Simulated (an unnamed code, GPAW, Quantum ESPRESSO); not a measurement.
# Bands by layer and vacuum level of monolayer H-TaSe2, part 3 of 9

Aim: the bands that angle-resolved photoemission would see on monolayer H-TaSe2, and the vacuum level. The plain 1×1 cell leaves out the charge-density wave that the real sheet forms. Spin–orbit coupling is left out of the bands unless a step names it.

From the literature, measured:
- Band energy, second non-dispersive CDW state, below Fermi level: 0.9 eV (ARPES; MBE monolayer on bilayer graphene; Weak non-dispersive feature seen near graphene K point, overlapping graphene pi bands; charge-density-wave phase on a substrate.). “Controlling structure and interfacial interaction of monolayer TaSe2 on bilayer graphene”, 2024, arxiv:2407.19207.
- Band energy, upper non-dispersive band, below Fermi level: 0.3 eV (ARPES; MBE-grown monolayer on bilayer graphene; 10 K; Weak non-dispersive state, seen in the graphene K-point spectrum and overlapping graphene pi bands; charge density wave phase). “Controlling structure and interfacial interaction of monolayer TaSe2 on bilayer graphene”, 2024, pmc:11018566.

unnamed code, Quantum ESPRESSO 7.5 and GPAW 26.7.0; DFT, LDA, plane-wave PAW, default files, scalar-relativistic (the session's first sound run).

So far, work function, upper face (eV): step 3 (relaxing the atoms) 5.60.

## Step 4: Layer-resolved bands, DOS and potential (continued)

A(k,E), middle over k along the path and E. Zero: Fermi level.

Values in eV⁻¹, 12 rows by 16 columns, each cell a mean:
```
1.17 1.00 0.91 1.02 1.20 0.65 0.15 0.32 0.94 1.21 1.08 0.29 0.15 0.20 0.97 1.19
0.18 0.07 0.08 0.12 0.09 0.06 0.05 0.05 0.07 0.07 0.06 0.04 0.04 0.04 0.06 0.18
1.19 0.37 0.09 0.08 0.15 0.47 0.53 0.52 0.28 0.07 0.04 0.04 0.04 0.08 0.47 1.19
0.17 0.90 1.07 0.98 0.72 0.28 0.22 0.22 0.50 0.83 0.62 0.56 0.75 0.87 0.74 0.16
0.05 0.11 0.23 0.29 0.41 0.72 0.88 0.81 0.68 0.77 0.94 0.77 0.43 0.22 0.07 0.05
0.33 0.23 0.29 0.48 0.96 1.52 2.03 1.85 1.01 0.58 0.51 0.36 0.32 0.44 0.34 0.34
0.33 0.54 0.44 0.48 0.62 0.60 0.13 0.30 0.81 0.29 0.11 0.32 0.39 0.37 0.50 0.35
0.83 0.68 0.80 0.56 0.42 0.05 0.03 0.04 0.18 0.62 0.69 0.68 0.70 0.70 0.67 0.81
0.45 0.46 0.55 0.86 0.42 0.06 0.04 0.05 0.15 0.70 0.54 0.21 0.20 0.22 0.29 0.44
0.07 0.14 0.08 0.05 0.40 0.75 0.74 0.75 0.67 0.15 0.21 0.37 0.29 0.30 0.26 0.08
0.01 0.01 0.01 0.01 0.02 0.05 0.08 0.06 0.03 0.02 0.02 0.03 0.07 0.04 0.02 0.01
0.01 0.01 0.01 0.01 0.01 0.01 0.01 0.01 0.01 0.01 0.01 0.01 0.01 0.01 0.01 0.01
```
Columns: k along the path (Å⁻¹) from 0 to 2.95; rows upwards: E (eV) from -7.7 to 3.07.

Peaks of A(k,E) at the labelled points: for each region the eleven nearest the zero at most, each over 6 % of that point's highest, and the highest may be left out; weight and spread sum the levels within three half widths or 0.3 eV, so near peaks share levels. Peaks of the spectral function, the first 40 of 56 rows:

```
point  weight on  E (eV)  A (1/eV)  weight near the peak  rms spread of levels (eV)
    K      total   -4.82     9.199                     4                      0.064
    K      total   -4.76     9.227                     4                      0.064
    K      total   -3.92     6.761                     2                          0
    K      total    -3.3      6.87                     2                          0
    K      total   -2.82     6.707                     2                          0
    K      total   -1.78     6.475                     2                          0
    K      total    0.72     6.395                     2                          0
    K      total    2.42     6.391                     2                          0
    K        top   -4.76      2.69                 1.135                      0.064
    K        top   -3.92     1.896                 0.561                          0
    K        top    -3.3     1.714                 0.486                          0
    K        top    -2.8     2.567                 0.782                          0
    K        top   -1.78     1.808                 0.557                          0
    K        top    0.72      0.68                 0.211                          0
    K        top    2.42     0.235                  0.07                          0
    K     middle   -4.86     1.105                 0.426                       0.06
    K     middle   -3.92     1.222                 0.359                          0
    K     middle    -3.3     2.245                 0.689                          0
    K     middle   -2.82     0.346                 0.073                          0
    K     middle   -1.78      1.09                 0.336                          0
    K     middle    0.72     4.145                 1.301                          0
    K     middle    2.42     4.023                 1.264                          0
    Γ      total   -5.68     6.327                     2                          0
    Γ      total   -1.86     14.71                     6                      0.074
    Γ      total    -0.7     12.92                     4                          0
    Γ      total    0.58      6.45                     2                          0
    Γ        top   -5.68     1.412                 0.447                          0
    Γ        top   -1.84     2.323                 1.158                      0.078
    Γ        top   -1.72     2.549                 1.158                      0.078
    Γ        top    -0.7     2.753                 0.853                          0
    Γ        top    0.58     1.268                 0.392                          0
    Γ     middle   -5.68     2.523                 0.798                          0
    Γ     middle   -1.88     6.372                 2.113                       0.04
    Γ     middle    -0.7     2.847                 0.875                          0
    Γ     middle    0.58      1.83                 0.568                          0
    M      total   -5.82     6.417                     2                          0
    M      total   -4.56      6.52                     2                          0
    M      total    -3.7     6.479                     2                          0
    M      total    -2.5     6.546                     2                          0
    M      total    -1.6     6.591                     2                          0
```

The DOS has structure finer than the step of the table below, so its rows give means over 1 eV, whole bins alone (the curve runs from -16.2 to 6.03 eV). Peaks (eV: height): total -12.4: 4.64, -2.8: 3.78, -1.5: 5.22, 3.2: 5.00; Se 4p -4.6: 1.64, -3.7: 2.24, -2.8: 2.69, -1.5: 3.82; Ta 5d -1.4: 1.19, -0.1: 1.85, 3.3: 3.18, 5.0: 1.49; Se 4s -12.4: 3.90; Ta 6s -13.7: 0.187, -13.3: 0.169, -5.0: 0.214, 5.4: 0.390.

* holds the states left over by the projection beside any projected weight of its own. Table of DOS by E, zero at the Fermi level; means over each step; values in states/eV/cell:

```
E (eV)    total   Se 4p    Ta 5d    Se 4s    Ta 6s   Ta 6p*
   -15  0.00269  4.7e-5   4.5e-6  0.00168   9.5e-4   1.7e-6
   -14    0.480  0.0158  0.00516    0.318    0.137  0.00223
   -13     1.93  0.0583    0.130     1.60    0.117   0.0192
   -12     1.59  0.0206    0.217     1.33   0.0112  0.00859
   -11        0       0        0        0        0        0
   -10        0       0        0        0        0        0
    -9        0       0        0        0        0        0
    -8        0       0        0        0        0        0
    -7        0       0        0        0        0        0
    -6    0.371   0.234   0.0693   0.0167   0.0455  0.00587
    -5     2.07    1.29    0.522   0.0741    0.154   0.0314
    -4     2.44    1.60    0.577    0.130   0.0926   0.0481
    -3     2.11    1.46    0.564   0.0409   0.0182   0.0367
    -2     2.48    1.65    0.735   0.0387   0.0106   0.0407
    -1     2.60    1.96    0.539   0.0310   0.0103   0.0587
     0     1.75   0.454     1.20   0.0188   0.0250   0.0505
     1    0.172  0.0404    0.124  0.00135  0.00124  0.00508
     2    0.139  0.0441   0.0809  0.00130  0.00403  0.00826
     3     3.28   0.945     2.07   0.0535   0.0526    0.161
     4     2.84   0.741     1.73   0.0868   0.0544    0.225
     5     2.14   0.698    0.825   0.0717    0.185    0.365
```

This run's widths, added to any smearing of the DOS itself: Gaussian 0.3 eV, Lorentzian 0.2 eV. The intensity by binding energy, zero at the Fermi level; values in % of the maximum within 13 eV:

```
binding energy (eV)  21.2 eV  60 eV  1486.7 eV  2984.3 eV  5950 eV
               -1.0     1.73   2.28       1.36       1.06    0.693
               -0.5     4.12   6.16       3.23       2.56     1.66
                0.0     34.7   61.6       27.3       22.2     14.4
                0.5     39.2   54.3       30.2       23.7     15.2
                1.0     58.7   46.3       43.9       32.3     20.3
                1.5     97.9   89.5       74.6       55.9     35.7
                2.0     58.2   62.7       44.4       33.7     21.5
                2.5     69.2   74.9       52.6       39.9     25.4
                3.0     56.2   53.7       43.1       32.5     20.9
                3.5     58.8   61.1       47.5       36.7     24.7
                4.0     57.5   55.6       47.3       36.5     25.0
                4.5     53.9   54.9       42.5       32.5     21.4
                5.0     49.1   50.8       39.8       30.9     21.1
                5.5     29.1   28.1       24.2       18.8     13.2
                6.0     7.46   7.04       6.21       4.83     3.38
                6.5     1.88   1.94       1.61       1.27    0.895
                7.0     1.07   1.18      0.973      0.776    0.562
                7.5    0.731  0.871      0.724      0.590    0.443
                8.0    0.544  0.717      0.605      0.506    0.396
                8.5    0.425  0.641      0.555      0.477    0.392
                9.0    0.344  0.624      0.555      0.493    0.424
                9.5    0.285  0.663      0.609      0.557    0.501
               10.0    0.241  0.784      0.741      0.698    0.652
               10.5    0.207   1.06       1.03      0.992    0.953
               11.0    0.179   1.75       1.72       1.69     1.66
               11.5        -   4.28       4.19       4.17     4.13
               12.0        -   35.7       34.0       33.9     33.7
               12.5        -   97.1       98.1       98.2     98.3
               13.0        -   43.8       49.4       49.8     50.7
               13.5        -   16.2       19.6       19.9     20.5
               14.0        -   10.1       12.9       13.2     13.8
               14.5        -   3.20       4.01       4.10     4.27
               15.0        -  0.948       1.06       1.07     1.08
               15.5        -  0.580      0.624      0.617    0.615
               16.0        -  0.413      0.434      0.426    0.419
```

Maxima picked by a test of local sharpness, so broad peaks and shoulders can be missing; peaks within 0.45 eV of a curve's cut are left out. Valence peaks, by row:

```
photon energy (eV)  binding energy (eV)  height (% of the maximum within 13 eV)  main shell  its share (%)
              21.2                  4.7                                   58.52       Se 4p           61.3
              21.2                  3.7                                   70.22       Se 4p          63.51
              21.2                  2.7                                   73.72       Se 4p          61.91
              21.2                 1.45                                     100       Se 4p          68.02
              21.2                  0.2                                   47.63       Ta 5d          73.04
                60                 12.4                                     100       Se 4s          66.27
                60                  4.7                                   62.07       Ta 5d          83.99
                60                  3.7                                   72.62       Ta 5d          81.08
                60                  2.6                                   76.43       Ta 5d          86.47
                60                  1.5                                   90.32       Ta 5d          81.74
                60                  0.2                                   83.79       Ta 5d             96
              1487                12.45                                     100       Se 4s          87.28
              1487                  4.7                                   46.49       Se 4p          54.85
              1487                  3.7                                   57.45       Se 4p          55.17
              1487                  2.7                                   56.03       Se 4p           57.9
              1487                 1.45                                   76.14       Se 4p          63.49
              1487                  0.2                                   37.53       Ta 5d           73.8
              2984                12.45                                     100       Se 4s          89.29
              2984                  4.7                                   35.81       Se 4p          48.55
              2984                  3.7                                   44.49       Se 4p          48.57
              2984                  2.7                                   42.33       Se 4p          52.26
              2984                 1.45                                   56.95       Se 4p          57.89
              2984                  0.2                                   30.42       Ta 5d           76.9
              5950                12.45                                     100       Se 4s           92.8
              5950                 4.75                                   23.88       Se 4p          43.26
              5950                 3.75                                   30.22       Se 4p          43.12
              5950                  2.7                                   26.92       Se 4p          49.27
              5950                 1.45                                   36.33       Se 4p           54.4
              5950                  0.2                                   19.77       Ta 5d          76.48
```

From the Fermi level. Planar mean, electrostatic potential against z:

```
z (Å)  planar mean, electrostatic potential (eV)
    0                                       5.60
    1                                       5.60
    2                                       5.60
    3                                       5.60
    4                                       5.60
    5                                       5.58
    6                                       5.04
    7                                      -2.49
    8                                      -5.05
    9                                      -14.6
   10                                      -5.85
   11                                      -3.80
   12                                       4.05
   13                                       5.53
   14                                       5.60
   15                                       5.60
   16                                       5.60
   17                                       5.60
   18                                       5.60
```

Shapes are the site's partial DOS without matrix elements, which overweights lines from ligand s bands. The intensity by emission energy less the core level's binding energy, zero at the Fermi level; read off at these points; values in % of the unpolarised maximum:

```
emission energy less the core level's binding energy (eV)  Se K-beta valence  Se K-beta valence, E along x  Se K-beta valence, E along y  Se K-beta valence, E along z  Se L3-N1  Ta L-beta5
                                                    -16.0               1.82                          1.78                          1.78                          1.88      3.56        8.65
                                                    -15.0               2.37                          2.31                          2.31                          2.49      8.30        11.5
                                                    -14.0               3.34                          3.26                          3.26                          3.50      27.8        15.4
                                                    -13.0               4.44                          4.38                          4.38                          4.54      77.4        19.5
                                                    -12.0               4.63                          4.59                          4.59                          4.72      63.6        21.3
                                                    -11.0               4.80                          4.79                          4.79                          4.82      13.2        20.7
                                                    -10.0               5.88                          5.91                          5.91                          5.82      5.10        20.8
                                                     -9.0               8.01                          8.11                          8.11                          7.80      2.77        23.4
                                                     -8.0               12.0                          12.3                          12.3                          11.5      1.86        29.3
                                                     -7.0               20.5                          21.2                          21.2                          18.9      1.58        39.6
                                                     -6.0               39.7                          41.6                          41.6                          35.8      2.44        55.1
                                                     -5.0               68.1                          70.3                          70.3                          63.8      4.66        73.2
                                                     -4.0               87.6                          85.2                          85.2                          92.2      6.40        88.6
                                                     -3.0               96.4                          94.8                          94.8                          99.4      3.91        98.0
                                                     -2.5               99.0                          97.4                          97.4                           102      2.94        99.9
                                                     -2.0              100.0                          95.7                          95.7                           108      2.85        99.4
                                                     -1.7               99.1                          93.0                          93.0                           111      3.13        98.0
                                                     -1.0               85.1                          78.3                          78.3                          98.4      2.21        91.2
                                                      0.0               48.1                          44.5                          44.5                          54.9      1.08        74.3
                                                      1.0               24.2                          22.5                          22.5                          27.2     0.484        54.1
```

Window up to 6.0 eV. Shell moments, by row:

```
element  shell  occupied states an atom  centre of occupied part (eV)  rms width of occupied part (eV)  centre up to the window's top (eV)  rms width up to the window's top (eV)
     Se     4s                    1.796                        -11.85                            2.767                              -10.78                                  4.824
     Se     4p                    4.266                        -2.919                            1.828                              -1.301                                  3.316
     Ta     6s                   0.6124                        -8.306                            4.669                              -2.529                                  7.472
     Ta    6p*                   0.2796                        -3.645                            3.508                                3.56                                  3.638
     Ta     5d                     3.97                         -3.38                            3.244                              0.5207                                  4.052
```

Run time: 17 s on 8 threads of Arm Neoverse N1, shared host (unnamed code, SCF, states at listed k-points, fields at the nuclei and DOS, LDA, spin-polarised, TaSe2, 3 atoms, k-mesh 12×12×1, cutoff 420 eV).

(Part 3 of 9 ends here.)

[Logs are printed without paths, hosts, clocks, repeated set-up lines and the standing remarks that a program may print on its own settings, such as how far it seeks lower states.]

[Hosts, paths, dates, database ids (printed as entryN), source tags and the programs' standing remarks are cut or masked in the printed files.]

[Maps of the electrostatic potential energy from the unnamed code leave out the sawtooth potential of an applied field or a dipole correction, so their vacuum need not be flat; work functions include it.]
